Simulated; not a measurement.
# Fe in Fmmm, not its usual structure: which magnetic order is lowest

A self-consistent run ends on one state, which hangs on the start. Several orders of Fe in Fmmm, not its usual structure are therefore started and their energies compared.

Program: an electronic-structure code. Level of theory: PBEsol; plane-wave spin-polarised DFT, collinear, default PAW files, self-consistent single point. Results are calculated unless marked as measured.

This is a report of a sequence of runs, with most program output left out.

This is not the structure that Fe takes at ambient pressure and room temperature (bcc); it is a model or a phase of other conditions.

**1. The structure**

The structure is orthorhombic, space group Fmmm (No. 69). Conventional cell: a = 2.997 Å, b = 3.883 Å, c = 3.930 Å, α = 90.00°, β = 90.00°, γ = 90.00°. Fe has 8 Fe at 2.45 to 2.47 Å nearest.

**2. Run 1 (ferro +)**

The density is converged from the given moments; the state reached depends on that start.

All moments start parallel, the simplest order.

input.yaml

```yaml
crystal:
  lattice:
    - [0.0, 1.9417396906, 1.9651051623]
    - [1.4984397099, 0.0, 1.9651051623]
    - [1.4984397099, 1.9417396906, 0.0]
  atoms:
    - { symbol: Fe, position: [0.0, 0.0, 0.0], spin: 2.8 }
magnetization:
  spin_polarized: true
kpoints:
  mp_grid: { grid: [16, 16, 16] }
hamiltonian:
  xc: pbesol
scf:
  occupations: { method: fermi_dirac, width: 0.1 }
  lower_state_search: "off"
checkpoint:
  write: ground.run
  compress: false
  write_wavefunctions: false
  write_every: 100000
```

Run with:

```
> dft run input.yaml --threads 4 --pin off --max-ram 8192MiB --backend cpu --events-out ev --progress --plain --runs-dir out
```

Elapsed: 4 s, on 4 threads of Arm Neoverse V2, shared host; peak memory 0.41 GiB.

Site moment by atom:

| atom | site moment (μB) |
| --- | --- |
| Fe1 | 2.23 |

The run ends ferromagnetic, with moments up to 2.23 μB.

**3. Order 2, typed as antiferro q=(0,1/2,1/2) +−**

Wavevectors q are in fractions of the reciprocal vectors of the first cell as typed.

Opposed moments come next; the k mesh has the same density, so that energies compare.

This order needs a doubled cell of 2 atoms.

input.yaml, the sections that differ from step 2:

```yaml
crystal:
  lattice:
    - [0.0, 1.9417396906, 1.9651051623]
    - [2.9968794198, 0.0, 3.9302103246]
    - [2.9968794198, 1.9417396906, 1.9651051623]
  atoms:
    - { symbol: Fe, position: [0.0, 0.0, 0.0], spin: 2.8 }
    - { symbol: Fe, position: [0.0, 0.5, 0.0], spin: -2.8 }
kpoints:
  mp_grid: { grid: [16, 8, 16] }
# magnetization, hamiltonian, scf, checkpoint: as in step 2
```

Run time: 4.2 s. Hardware: 4 threads; peak memory 0.46 GiB; 16 s of CPU time.

Site moment by atom:

| atom | site moment (μB) |
| --- | --- |
| Fe1 | 1.47 |
| Fe2 | -1.47 |

The run ends antiferromagnetic, with moments up to 1.47 μB, 363 meV an atom above the first run in free energy.

**4. Run 3 (antiferro q=(0,0,1/2) +−)**

A self-consistent run from these starting moments shows which magnetic state they lead to.

This order needs a doubled cell of 2 atoms.

This run holds the same structure in another cell (b 4.942 → 2.471 Å, c 4.076 → 4.905 Å, α 34.0 → 68.3°, β 47.3 → 56.2°).

input.yaml, the sections that differ from step 3:

```yaml
crystal:
  lattice:
    - [0.0, 1.9417396906, 1.9651051623]
    - [1.4984397099, 0.0, 1.9651051623]
    - [2.9968794198, 3.8834793812, 0.0]
  atoms:
    - { symbol: Fe, position: [0.0, 0.0, 0.0], spin: 2.8 }
    - { symbol: Fe, position: [0.0, 0.0, 0.5], spin: -2.8 }
kpoints:
  mp_grid: { grid: [16, 16, 8] }
# magnetization, hamiltonian, scf, checkpoint: as in step 3
```

The job ended after 11 s (4 threads; peak memory 0.86 GiB).

Site moment by atom:

| atom | site moment (μB) |
| --- | --- |
| Fe1 | 1.91 |
| Fe2 | -1.91 |

The run ends antiferromagnetic, with moments up to 1.91 μB, 194 meV an atom above the first run in free energy.

**5. Start 4: antiferro q=(1/2,1/2,0) +−**

This order needs a doubled cell of 2 atoms.

This run holds the same structure in another cell (a 2.763 → 5.525 Å, b 2.471 → 4.633 Å, c 4.905 → 2.453 Å, α 68.3 → 58.0°, γ 55.6 → 26.1°).

input.yaml, the sections that differ from step 4:

```yaml
crystal:
  lattice:
    - [0.0, 3.8834793812, 3.9302103246]
    - [1.4984397099, 1.9417396906, 3.9302103246]
    - [1.4984397099, 1.9417396906, 0.0]
  atoms:
    - { symbol: Fe, position: [0.0, 0.0, 0.0], spin: 2.8 }
    - { symbol: Fe, position: [0.5, 0.0, 0.0], spin: -2.8 }
kpoints:
  mp_grid: { grid: [8, 16, 16] }
# magnetization, hamiltonian, scf, checkpoint: as in step 4
```

Run time: 3.9 s. Hardware: 4 threads; peak memory 0.47 GiB.

The run ends antiferromagnetic, with moments up to 1.88 μB, 143 meV an atom above the first run in free energy.

**6. Order 5, typed as antiferro q=(1/2,0,1/2) +−**

The cell is doubled to 2 atoms to hold this order.

This run holds the same structure in another cell (b 4.633 → 2.471 Å, c 2.453 → 4.603 Å, α 58.0 → 57.5°, β 56.2 → 26.3°, γ 26.1 → 55.6°).

Changes to input.yaml since step 5:

```diff
@@ -3,4 +3,4 @@
     - [0.0, 3.8834793812, 3.9302103246]
-    - [1.4984397099, 1.9417396906, 3.9302103246]
-    - [1.4984397099, 1.9417396906, 0.0]
+    - [1.4984397099, 0.0, 1.9651051623]
+    - [1.4984397099, 3.8834793812, 1.9651051623]
   atoms:
```

Wall time 4.3 s (4 threads); peak memory 0.47 GiB; 16 s of CPU time.

The run ends antiferromagnetic, with moments up to 1.86 μB, 153 meV an atom above the first run in free energy.

**7. The states side by side**

Lowest of the starts tried; no proof of the ground state. Ranking, by row:

| typed order | final state | order kept | energy over the lowest (meV an atom) | energy (meV a magnetic atom) | largest moment (μB) | net moment (μB a cell) | atoms |
| --- | --- | --- | --- | --- | --- | --- | --- |
| ferro + | ferromagnetic | yes | 0 | 0 | 2.233 | 2.2 | 1 |
| antiferro q=(1/2,1/2,0) +- | antiferromagnetic | yes | 143.1 | 143.1 | 1.877 | 0 | 2 |
| antiferro q=(1/2,0,1/2) +- | antiferromagnetic | yes | 153.3 | 153.3 | 1.856 | 0 | 2 |
| antiferro q=(0,0,1/2) +- | antiferromagnetic | yes | 194.2 | 194.2 | 1.913 | 0 | 2 |
| antiferro q=(0,1/2,1/2) +- | antiferromagnetic | yes | 362.7 | 362.7 | 1.465 | 0 | 2 |

**8. Do the couplings give these energies?**

Couplings from a run on the lowest state (constrained moments), the nearest shells, then any above a tenth of the largest J:

| pair | distance (Å) | mean J (meV) | range within the shell (meV) |
| --- | --- | --- | --- |
| Fe–Fe | 2.45 | 13.5 | 0 |
| Fe–Fe | 2.47 | 12.5 | 0 |
| Fe–Fe | 2.76 | 8.28 | 0 |
| Fe–Fe | 3.00 | 11.4 | 0 |
| Fe–Fe | 3.88 | 0.230 | 0 |
| Fe–Fe | 3.93 | 0.335 | 0 |
| Fe–Fe | 4.08 | -0.0919 | 0 |
| Fe–Fe | 4.60 | -3.01 | 0 |
| Fe–Fe | 4.63 | -3.00 | 0 |
| Fe–Fe | 7.36 | 1.84 | 0 |
| Fe–Fe | 7.41 | 1.56 | 0 |

With E = −Σ J e·e over ordered pairs, summed pair by pair out to 10.29 Å, the orders cost (meV a magnetic atom):

| typed order | self-consistent | from the couplings |
| --- | --- | --- |
| ferro + | 0.0 | 0.0 |
| antiferro q=(1/2,1/2,0) +- | 143.1 | 124.8 |
| antiferro q=(1/2,0,1/2) +- | 153.3 | 134.6 |
| antiferro q=(0,0,1/2) +- | 194.2 | 150.9 |
| antiferro q=(0,1/2,1/2) +- | 362.7 | 154.8 |

**9. Outcome**

```
lowest state found                : ferromagnetic (typed ferro +)
largest site moment in that state : 2.23 μB
net moment a cell in that state   : 2.2 μB
next state                        : antiferromagnetic, 143 meV a magnetic atom higher
```

In words: Of the runs that finished, the ferromagnetic state from the start «ferro +» lies lowest, with moments up to 2.23 μB, 143 meV a magnetic atom below the next, an antiferromagnetic state. The couplings rank the orders as the self-consistent runs do; the largest miss is 208 meV, on an order at 363 meV.

What this leaves open: Only free energies at a smearing of 0.1 eV are compared; with states at the Fermi level the differences shift at zero width. Only 5 distinct end states were reached, which is no proof of the ground state: further patterns and wavevectors are not in the ranking. The cell is a computed entry of a database, at its computed volume; whether it is the phase that this substance takes at low temperature was not checked, so the results belong to this structure alone. The program's own search for lower states was off in the run that this rests on.

[Logs and program files are shortened in this print: banners, set-up blocks, solver, clock and traceback lines can be left out without a mark of their own.]

[Logs are printed without paths, hosts, clocks, repeated set-up lines and the standing remarks that a program may print on its own settings, such as how far it seeks lower states.]

[Hosts, paths, dates, database ids (printed as entryN), source tags and the programs' standing remarks are cut or masked in the printed files.]

[Where a cell is said to come from a database of computed structures, the database is the Materials Project.]
